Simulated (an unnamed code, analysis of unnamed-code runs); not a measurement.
# Migration in CsBr (Pm-3m): V_Br hop (4.4 Å), charge +1

Wanted: path and barrier of a jump of Br in CsBr (Pm-3m) at charge +1. The case: V_Br hop (4.4 Å), in a cell of 32 host atoms with 1 Br taken out.

Program: the unnamed code. Level of theory: plane-wave PAW DFT, PBE; nudged elastic band between two relaxed defect structures at fixed charge in a uniform background. Results are calculated unless marked as measured.

## 1. The starting structure

The cell holds 31 atoms: 16 Cs and 15 Br. Cell: a = 12.407 Å, b = 12.407 Å, c = 12.407 Å, α = 60.0°, β = 60.0°, γ = 60.0°. It derives from CsBr (space group Pm-3m). Nearest the centre at fractional (0.500, 0.250, 0.250): Br18 at 2.19 Å, Cs17 at 3.10 Å, Cs24 at 3.10 Å, Cs20 at 3.10 Å, Cs2 at 3.10 Å, Br23 at 4.90 Å, Br26 at 4.90 Å, Br27 at 4.90 Å. The cell carries charge +1.

The cell's shortest repeat is 12.4 Å.

## 2. Relaxation of the start point, charge +1

The ends come first: from an unrelaxed start the top is counted from too high an energy, and the barrier comes out too low. Small random displacements break the symmetry of the ideal sites, so that the defect can distort if it gains by it. The charge of +1 is set by the electron count, and a uniform background keeps the cell neutral.

qp1.start/input.yaml reads:

```yaml
crystal:
  lattice:
    - [0.0, 8.77293636, 8.77293636]
    - [8.77293636, 0.0, 8.77293636]
    - [8.77293636, 8.77293636, 0.0]
  atoms:
    - { symbol: Cs, position: [0.0, 0.0, 0.0] }
    - { symbol: Cs, position: [0.25, 0.25, 0.25] }
    - { symbol: Br, position: [0.125, 0.125, 0.125] }
    - { symbol: Cs, position: [0.0, 0.0, 0.5] }
    - { symbol: Cs, position: [0.25, 0.25, 0.75] }
    - { symbol: Br, position: [0.125, 0.125, 0.625] }
    - { symbol: Br, position: [0.375, 0.375, 0.875] }
    - { symbol: Cs, position: [0.0, 0.5, 0.0] }
    - { symbol: Cs, position: [0.25, 0.75, 0.25] }
    - { symbol: Br, position: [0.125, 0.625, 0.125] }
    - { symbol: Br, position: [0.375, 0.875, 0.375] }
    - { symbol: Cs, position: [0.0, 0.5, 0.5] }
    - { symbol: Cs, position: [0.25, 0.75, 0.75] }
    - { symbol: Br, position: [0.125, 0.625, 0.625] }
    - { symbol: Br, position: [0.375, 0.875, 0.875] }
    - { symbol: Cs, position: [0.5, 0.0, 0.0] }
    - { symbol: Cs, position: [0.75, 0.25, 0.25] }
    - { symbol: Br, position: [0.625, 0.125, 0.125] }
    - { symbol: Br, position: [0.875, 0.375, 0.375] }
    - { symbol: Cs, position: [0.5, 0.0, 0.5] }
    - { symbol: Cs, position: [0.75, 0.25, 0.75] }
    - { symbol: Br, position: [0.625, 0.125, 0.625] }
    - { symbol: Br, position: [0.875, 0.375, 0.875] }
    - { symbol: Cs, position: [0.5, 0.5, 0.0] }
    - { symbol: Cs, position: [0.75, 0.75, 0.25] }
    - { symbol: Br, position: [0.625, 0.625, 0.125] }
    - { symbol: Br, position: [0.875, 0.875, 0.375] }
    - { symbol: Cs, position: [0.5, 0.5, 0.5] }
    - { symbol: Cs, position: [0.75, 0.75, 0.75] }
    - { symbol: Br, position: [0.625, 0.625, 0.625] }
    - { symbol: Br, position: [0.875, 0.875, 0.875] }
total_charge: 1
basis:
  ecutwfc: 420
  xc_grid: 2
hamiltonian:
  xc: pbe
kpoints:
  mp_grid: { grid: [1, 1, 1] }
scf:
  occupations: { method: fixed }
  max_iter: 80
output:
  forces: true
relax:
  f_tol: 0.02
  max_steps: 70
  random_displacement: { amplitude: 0.03, seed: 3188 }
```

Launch:

```sh
> dft run input.yaml --threads 4 --pin off --max-ram 7536MiB --backend cpu --events-out ev --progress --plain --runs-dir out
```

Numbers of over 12 decimals in the logs are rounded to 6 here.

The log of the run:

```text
[... repeated set-up lines and file paths are left out, and long positions are rounded to six places ...]
The last accepted step is kept in <dir> (removed where the run ends without a failure and the disk answers)
Engine: dft, aarch64-unknown-linux-gnu
Pseudopotentials: kind: paw
Pseudopotential: Cs, paw, valence charge 9, recommended cutoff 420 eV (normal), Cs.paw
Pseudopotential: Br, paw, valence charge 7, recommended cutoff 420 eV (normal), Br.paw
Functional definition: PBE
  parameter kappa = 0.804
  parameter beta = 0.066725
  exchange = pbe_x(kappa = kappa, mu = beta*pi^2/3)
  correlation = pbe_c(beta = beta)
Crystal: 31 atoms, lattice volume = 1350.408 Å³
Basis set: ecut = 420 eV, 26469 PW (Γ), exchange–correlation on 180×180×180 points (8 copies of the dense FFT grid, shifted against one another)
Bands: 155, of which v1, the nominal top of the filled ones, is band 124 counted from 1 (123 counted from 0)
Symmetry: 1 space group operations
k-points: 1
Non-local potential: Cs, projectors of the file, l = 0: 3, l = 1: 2, l = 2: 2, l = 3: 2
Non-local potential: Br, projectors of the file, l = 0: 2, l = 1: 2, l = 2: 2
PAW form: soft (Blöchl's): semilocal exchange-correlation on the pseudo side does not see the compensation charge
PAW one-centre angular grid: Cs, 194 points (default); XC on 64 Gauss nodes
PAW one-centre angular grid: Br, 110 points (default); XC on 64 Gauss nodes
Initial density: superposition of atomic densities (neutral atoms scaled as one to the charged cell's electrons: chi_scale 0, normalization atom), corrected by the library's trained network
Initial wavefunctions: pseudopotential atomic-orbital guess
Functional: x = pbe(κ = 0.804, μ = 0.219515), c = pbe(β = 0.066725)
SCF iter   1: F=—  HF=-132538.465625 eV  |F-HF|=—  |Δ(HF+E_count)|=         —  Δρ=1.70e-3  dr2=9.82e-2  ethr=1.77e-3  ⟨swp⟩=7.0  Hψ=551  notcnv=0  defer=29
preconditioner: auto → Resta (q_TF=auto, 2.057 Å⁻¹)  ε∞=2.7  [insulator: Δε(μ)=3.493 eV  Ē_g=11.285 eV  n_scr=180 (ndim 8)  ℏωp=14.9 eV  f_vac=0.024  ε∞_Penn≈2.7]
SCF iter   2: F=—  HF=-132538.432540 eV  |F-HF|=—  |Δ(HF+E_count)|=   3.31e-2  Δρ=7.70e-4  dr2=2.49e-2  ethr=3.96e-5  ⟨swp⟩=3.0  Hψ=278  notcnv=0  defer=29
SCF iter   3: F=—  HF=-132538.434062 eV  |F-HF|=—  |Δ(HF+E_count)|=   1.52e-3  Δρ=2.11e-4  dr2=2.14e-3  ethr=1.00e-5  ⟨swp⟩=4.0  Hψ=259  notcnv=0  defer=29
SCF iter   4: F=—  HF=-132538.437924 eV  |F-HF|=—  |Δ(HF+E_count)|=   3.86e-3  Δρ=6.25e-5  dr2=1.96e-4  ethr=8.62e-7  ⟨swp⟩=4.0  Hψ=254  notcnv=0  defer=29
SCF iter   5: F=—  HF=-132538.438179 eV  |F-HF|=—  |Δ(HF+E_count)|=   2.55e-4  Δρ=2.00e-5  dr2=7.97e-6  ethr=7.90e-8  ⟨swp⟩=2.0  Hψ=224  notcnv=0  defer=29
SCF iter   6: F=-132538.438170 eV  HF=-132538.438171 eV  |F-HF|=6.81e-7  |Δ(HF+E_count)|=   8.07e-6  Δρ=4.73e-6  dr2=7.06e-7  ethr=3.22e-9  ⟨swp⟩=4.0  Hψ=516  notcnv=0
SCF 1 converged in 6 iterations: F = -132538.438170 eV  dr2 = 7.06e-7
  greatest PAW one-centre occupation: 0.925 electrons in one spin orbital (limit 2), on the Cs atom at site 23 (counted from 0), in its partial waves of l = 0
relax step   1: F+E_penalty+E_count = -132538.43817045 eV  Δ(F+E_penalty+E_count) = +0.000e0 eV  max|allowed force component| = 3.002e-1 eV/Å  Δτ_max = 0.0000 Å  (6 SCF iters, dr2 threshold 1.00e-5 eV, accepted)
[... the SCF cycles and remarks between the steps are left out from here to the last step ...]
relax step   2: F+E_penalty+E_count = -132538.74277896 eV  Δ(F+E_penalty+E_count) = -3.046e-1 eV  max|allowed force component| = 1.317e-1 eV/Å  Δτ_max = 0.1228 Å  (5 SCF iters, dr2 threshold 5.63e-6 eV, accepted)
relax step   3: F+E_penalty+E_count = -132538.80015562 eV  Δ(F+E_penalty+E_count) = -5.738e-2 eV  max|allowed force component| = 7.420e-3 eV/Å  Δτ_max = 0.1176 Å  (6 SCF iters, dr2 threshold 1.08e-6 eV, accepted)
iter 1 solved again at ethr=8.51e-11 eV; its pass at ethr=3.10e-3 eV (dr2=2.11e-7 eV) is discarded
SCF iter   1: F=—  HF=-132538.800149 eV  |F-HF|=—  |Δ(HF+E_count)|=         —  Δρ=2.85e-6  dr2=2.11e-7  ethr=8.51e-11  ⟨swp⟩=1.0  Hψ=398  notcnv=0  defer=24
SCF iter   2: F=-132538.800156 eV  HF=-132538.800156 eV  |F-HF|=7.14e-8  |Δ(HF+E_count)|=   6.56e-6  Δρ=1.41e-6  dr2=5.66e-8  ethr=4.03e-11  ⟨swp⟩=3.0  Hψ=516  notcnv=0
SCF 4 converged in 2 iterations: F = -132538.800156 eV  dr2 = 5.66e-8
relax step   4: F+E_penalty+E_count = -132538.80015568 eV  Δ(F+E_penalty+E_count) = -6.595e-8 eV  max|allowed force component| = 7.430e-3 eV/Å  Δτ_max = 0.0000 Å  (2 SCF iters, accepted)
SCF converged after 2 iterations
Free energy (F): -132538.800156 eV
Harris-Foulkes:  -132538.800156 eV  (|F-HF|=7.14e-8)
Internal energy: -132538.800156 eV  (E = F + TS)
E sigma→0 (E₀):  -132538.800156 eV
Fermi energy:    2.468957 eV
--- Per-component energies (eV) ---
  E_band       = -1082.574155
  E_kinetic    = 4279.249394
  E_local      = -7290.320717  (includes V_loc(G=0)·N_el)
  E_nonlocal   = 1532.137086
  E_hartree    = 2243.249707
  E_xc         = -6763.625203
  E_vxc        = -3585.753399  (∫ρ·V_xc dr)
  E_paw        = -114765.582766  (= ΣΔE_a)
  E_vpaw       = -504.389557  (= ΣTr[D̂ρ^β])
  E_aug_tail   = -0.000025  (compensation charges beyond the density's cutoff)
  E_ewald      = -11773.907630
  E_smearing   = -0.000000  (= −TS)
  E_closure    = -0.000000  (closes the sum)
  E_deformation_potential = 10.433924  (in the stress; not in F)
  Σ components = -132538.800156   (vs F -132538.800156, Δ=0.00e0)
--- Forces (eV/Å), atoms counted from 1 ---
  atom   1  Cs     0.00209978    -0.00057687    -0.00113814
  atom   2  Cs     0.00010931     0.00096652    -0.00040096
  atom   3  Br    -0.00043225     0.00109502     0.00048341
  atom   4  Cs     0.00178430     0.00014924    -0.00086423
  atom   5  Cs     0.00172300     0.00097061    -0.00066168
  atom   6  Br     0.00020354     0.00071519     0.00743044
  atom   7  Br    -0.00100748    -0.00082128    -0.00048183
  atom   8  Cs    -0.00079005    -0.00125891    -0.00159295
  atom   9  Cs     0.00036435     0.00085865     0.00045596
  atom  10  Br     0.00171286     0.00543675    -0.00006204
  atom  11  Br     0.00056593    -0.00151647     0.00036898
  atom  12  Cs    -0.00066921     0.00035975     0.00040248
  atom  13  Cs    -0.00082046    -0.00065533    -0.00190076
  atom  14  Br    -0.00380082     0.00096330    -0.00008645
  atom  15  Br    -0.00091077    -0.00025078     0.00194440
  atom  16  Cs     0.00110398    -0.00236022     0.00095653
  atom  17  Cs     0.00083233     0.00034366    -0.00060286
  atom  18  Br     0.00370724     0.00050816     0.00077120
  atom  19  Br    -0.00172594    -0.00039633    -0.00013000
  atom  20  Cs    -0.00098674     0.00115823     0.00068222
  atom  21  Cs    -0.00023205     0.00148332    -0.00023550
  atom  22  Br     0.00126835    -0.00484901     0.00077149
  atom  23  Br     0.00154045    -0.00024019    -0.00061989
  atom  24  Cs    -0.00035411    -0.00175989     0.00188662
  atom  25  Cs    -0.00129096     0.00074067    -0.00061838
  atom  26  Br    -0.00077699     0.00175224    -0.00730088
  atom  27  Br    -0.00133389     0.00002463    -0.00087792
  atom  28  Cs     0.00088195    -0.00092341     0.00028384
  atom  29  Cs    -0.00161269    -0.00064834     0.00053169
  atom  30  Br    -0.00169253    -0.00039037    -0.00009970
  atom  31  Br     0.00054858    -0.00087817     0.00070803
  max |Σ_I F_I| component: 8.99e-6 eV/Å
--- Relaxed structure (4 steps of the walk, 4 accepted, 0 SCFs on fresh bases) ---
  F+E_penalty+E_count = -132538.80015568 eV   max|allowed force component| = 7.430e-3 eV/Å
  atoms:
    - { symbol: Cs, position: [-0.000276, -0.000262, -0.001165] }
    - { symbol: Cs, position: [0.244698, 0.245081, 0.244501] }
    - { symbol: Br, position: [0.125019, 0.125351, 0.124614] }
    - { symbol: Cs, position: [-0.000355, -0.000432, 0.501222] }
    - { symbol: Cs, position: [0.244954, 0.245093, 0.765121] }
    - { symbol: Br, position: [0.137171, 0.137539, 0.612385] }
    - { symbol: Br, position: [0.375120, 0.375246, 0.874717] }
    - { symbol: Cs, position: [-0.000282, 0.502079, -0.000889] }
    - { symbol: Cs, position: [0.244696, 0.765876, 0.244449] }
    - { symbol: Br, position: [0.137520, 0.612708, 0.137082] }
    - { symbol: Br, position: [0.375120, 0.875104, 0.374787] }
    - { symbol: Cs, position: [-0.015776, 0.505562, 0.504999] }
    - { symbol: Cs, position: [0.248613, 0.750871, 0.750201] }
    - { symbol: Br, position: [0.137611, 0.612736, 0.612019] }
    - { symbol: Br, position: [0.374798, 0.875237, 0.874919] }
    - { symbol: Cs, position: [0.501763, -0.000607, -0.000579] }
    - { symbol: Cs, position: [0.765786, 0.245180, 0.244283] }
    - { symbol: Br, position: [0.612308, 0.137808, 0.137400] }
    - { symbol: Br, position: [0.874872, 0.375457, 0.374793] }
    - { symbol: Cs, position: [0.504991, -0.015162, 0.505011] }
    - { symbol: Cs, position: [0.750418, 0.248686, 0.750172] }
    - { symbol: Br, position: [0.612624, 0.137595, 0.612196] }
    - { symbol: Br, position: [0.875184, 0.375175, 0.874600] }
    - { symbol: Cs, position: [0.505250, 0.505218, -0.015589] }
    - { symbol: Cs, position: [0.750501, 0.751150, 0.248139] }
    - { symbol: Br, position: [0.612682, 0.613255, 0.136824] }
    - { symbol: Br, position: [0.874965, 0.875461, 0.374663] }
    - { symbol: Cs, position: [0.505367, 0.505433, 0.504835] }
    - { symbol: Cs, position: [0.750418, 0.750832, 0.750493] }
    - { symbol: Br, position: [0.624865, 0.625424, 0.624947] }
    - { symbol: Br, position: [0.875110, 0.875196, 0.874744] }
```

Elapsed: 13 s, on 4 threads of Arm Neoverse V1, shared host; peak memory 1.2 GiB.

Relaxation path:

```
step  energy less that of the first step (eV)  largest force component (eV/Å)
   1                                   0.0000                          0.3002
   2                                  -0.3046                          0.1317
   3                                  -0.3620                          0.0074
   4                                  -0.3620                          0.0074
```

The atoms that moved most (Å, from the sites as typed, ahead of the random displacement, the mean shift of all atoms taken out):

```
atom      dx      dy      dz  length
Br14  -0.221  -0.001   0.000   0.221
Br18   0.221   0.000  -0.002   0.221
Br22  -0.002  -0.219  -0.001   0.219
Br10  -0.002   0.218  -0.001   0.218
 Br6  -0.001  -0.002   0.214   0.214
Br26   0.001  -0.002  -0.214   0.214
Cs12   0.093  -0.092  -0.092   0.160
Cs17  -0.092   0.091   0.093   0.160
```

The relaxed structure:

```xyz
31
Lattice="0.0000 8.7729 8.7729 8.7729 0.0000 8.7729 8.7729 8.7729 0.0000" Properties=species:S:1:pos:R:3 pbc="T T T"
Cs   -0.0125   -0.0126   -0.0047
Cs    4.2951    4.2917    4.2968
Br    2.1929    2.1900    2.1965
Cs    4.3934    4.3941   -0.0069
Cs    8.8625    8.8613    4.2992
Br    6.5790    6.5758    2.4100
Br   10.9659   10.9647    6.5829
Cs    4.3969   -0.0103    4.4022
Cs    8.8635    4.2912    8.8657
Br    6.5779    2.4091    6.5817
Br   10.9652    6.5789   10.9681
Cs    8.8656    4.2919    4.2969
Cs   13.1688    8.7625    8.7684
Br   10.7447    6.5765    6.5827
Br   15.3540   10.9637   10.9665
Cs   -0.0104    4.3969    4.3966
Cs    4.2940    8.8613    8.8691
Br    2.4144    6.5771    6.5807
Br    6.5819   10.9632   10.9691
Cs    4.2974    8.8607    4.2972
Cs    8.7629   13.1646    8.7651
Br    6.5779   10.7453    6.5816
Br   10.9642   15.3507   10.9693
Cs    4.2955    4.2958    8.8648
Cs    8.7667    8.7610   13.1739
Br    6.5804    6.5754   10.7551
Br   10.9673   10.9629   15.3564
Cs    8.8630    8.8624    8.8677
Cs   13.1710   13.1674   13.1704
Br   10.9694   10.9645   10.9687
Br   15.3521   15.3514   15.3553
```

Neighbours of Br18 at the end:

```
atom  distance (Å)
Cs24         3.736
Cs20         3.738
 Cs2         3.739
Cs17         3.740
Cs25         3.922
Cs16         3.925
Cs21         3.928
 Cs1         3.930
```

Numbers from this step:

```
free energy                                                                                       : -132538.8002 eV
largest move from the ideal geometry of this structure, a common shift of the far atoms taken out : 0.2382 Å
```

The relaxation gained 0.362 eV and ended with a largest force component of 0.0074 eV/Å.

## 3. Relaxation of the end point, charge +1

The end point is relaxed in the same cell and settings, so that the two energies compare.

qp1.end/input.yaml reads:

```yaml
crystal:
  lattice:
    - [0.0, 8.77293636, 8.77293636]
    - [8.77293636, 0.0, 8.77293636]
    - [8.77293636, 8.77293636, 0.0]
  atoms:
    - { symbol: Cs, position: [0.0, 0.0, 0.0] }
    - { symbol: Cs, position: [0.25, 0.25, 0.25] }
[... 3 atom lines left out ...]
    - { symbol: Br, position: [0.125, 0.125, 0.625] }
    - { symbol: Br, position: [0.375, 0.375, 0.875] }
[... 2 atom lines left out ...]
    - { symbol: Br, position: [0.125, 0.625, 0.125] }
[... 6 atom lines left out ...]
    - { symbol: Cs, position: [0.75, 0.25, 0.25] }
    - { symbol: Br, position: [0.375, 0.375, 0.375] }
[... 1 atom line left out ...]
    - { symbol: Cs, position: [0.5, 0.0, 0.5] }
[... 1 atom line left out ...]
    - { symbol: Br, position: [0.625, 0.125, 0.625] }
    - { symbol: Br, position: [0.875, 0.375, 0.875] }
    - { symbol: Cs, position: [0.5, 0.5, 0.0] }
[... 1 atom line left out ...]
    - { symbol: Br, position: [0.625, 0.625, 0.125] }
    - { symbol: Br, position: [0.875, 0.875, 0.375] }
[... 3 atom lines left out ...]
    - { symbol: Br, position: [0.875, 0.875, 0.875] }
total_charge: 1
basis:
  ecutwfc: 420
  xc_grid: 2
hamiltonian:
  xc: pbe
kpoints:
  mp_grid: { grid: [1, 1, 1] }
scf:
  occupations: { method: fixed }
  max_iter: 80
output:
  forces: true
relax:
  f_tol: 0.02
  max_steps: 70
  random_displacement: { amplitude: 0.03, seed: 3188 }
```

The log of the run:

```text
[...]
Crystal: 31 atoms, lattice volume = 1350.408 Å³
Basis set: ecut = 420 eV, 26469 PW (Γ), exchange–correlation on 180×180×180 points (8 copies of the dense FFT grid, shifted against one another)
Bands: 155, of which v1, the nominal top of the filled ones, is band 124 counted from 1 (123 counted from 0)
Symmetry: 1 space group operations
k-points: 1
[...]
SCF iter   1: F=—  HF=-132538.409242 eV  |F-HF|=—  |Δ(HF+E_count)|=         —  Δρ=1.71e-3  dr2=9.99e-2  ethr=1.77e-3  ⟨swp⟩=7.0  Hψ=552  notcnv=0  defer=29
[...]
SCF iter   6: F=-132538.382667 eV  HF=-132538.382668 eV  |F-HF|=8.45e-7  |Δ(HF+E_count)|=   8.38e-6  Δρ=5.09e-6  dr2=8.65e-7  ethr=3.60e-9  ⟨swp⟩=4.0  Hψ=517  notcnv=0
SCF 1 converged in 6 iterations: F = -132538.382667 eV  dr2 = 8.65e-7
[...]
- { symbol: Br, position: [0.387817, 0.362527, 0.887548] }
    - { symbol: Cs, position: [0.000850, 0.501194, -0.002187] }
    - { symbol: Cs, position: [0.249271, 0.749681, 0.251361] }
    - { symbol: Br, position: [0.125150, 0.625167, 0.124631] }
    - { symbol: Br, position: [0.387696, 0.887766, 0.362216] }
    - { symbol: Cs, position: [0.000190, 0.500898, 0.500626] }
    - { symbol: Cs, position: [0.249710, 0.749795, 0.748918] }
    - { symbol: Br, position: [0.125091, 0.625296, 0.624589] }
    - { symbol: Br, position: [0.374904, 0.875190, 0.874901] }
[...]
- { symbol: Br, position: [0.387446, 0.362785, 0.362352] }
[...]
- { symbol: Cs, position: [0.494796, 0.515975, -0.005391] }
    - { symbol: Cs, position: [0.755308, 0.734550, 0.255054] }
    - { symbol: Br, position: [0.625029, 0.625421, 0.124618] }
    - { symbol: Br, position: [0.862427, 0.888108, 0.362002] }
    - { symbol: Cs, position: [0.498407, 0.500836, 0.500175] }
    - { symbol: Cs, position: [0.751691, 0.749797, 0.749395] }
    - { symbol: Br, position: [0.624946, 0.625398, 0.624905] }
    - { symbol: Br, position: [0.862479, 0.887596, 0.887430] }
[key lines of the parts left out:]
SCF converged after 2 iterations
Free energy (F): -132538.800135 eV
Fermi energy:    2.469232 eV
```

The job ended after 13 s (4 threads; peak memory 1.2 GiB; 51 s of CPU time).

Step by step:

```
step  energy less that of the first step (eV)  largest force component (eV/Å)
   1                                   0.0000                          0.3220
   2                                  -0.3522                          0.1387
   3                                  -0.4175                          0.0051
   4                                  -0.4175                          0.0051
```

The atoms that moved most (Å, from the sites as typed, ahead of the random displacement, the mean shift of all atoms taken out):

```
atom      dx      dy      dz  length
 Br7   0.001   0.225   0.000   0.225
Br27   0.001  -0.222   0.002   0.222
Br11   0.000   0.002   0.221   0.221
Br23  -0.003   0.000  -0.220   0.220
Br31   0.220   0.002  -0.002   0.220
Br18  -0.218   0.001  -0.001   0.218
 Cs2   0.094  -0.094  -0.094   0.163
Cs17   0.092   0.093   0.096   0.162
```

Neighbours of Br18 at the end:

```
atom  distance (Å)
Cs24         3.740
Cs20         3.740
 Cs2         3.742
Cs17         3.744
 Cs5         3.921
Cs28         3.923
 Cs9         3.924
Cs12         3.928
```

This step gave:

```
free energy                                                                                       : -132538.8001 eV
largest move from the ideal geometry of this structure, a common shift of the far atoms taken out : 0.2370 Å
```

The relaxation gained 0.417 eV and ended with a largest force component of 0.0051 eV/Å. The end lies within 1 meV of the start.

(Part 1 of 3 ends here.)

[Logs are printed without paths, hosts, clocks, repeated set-up lines and the standing remarks that a program may print on its own settings, such as how far it seeks lower states.]

[Hosts, paths, dates, database ids (printed as entryN), source tags and the programs' standing remarks are cut or masked in the printed files.]
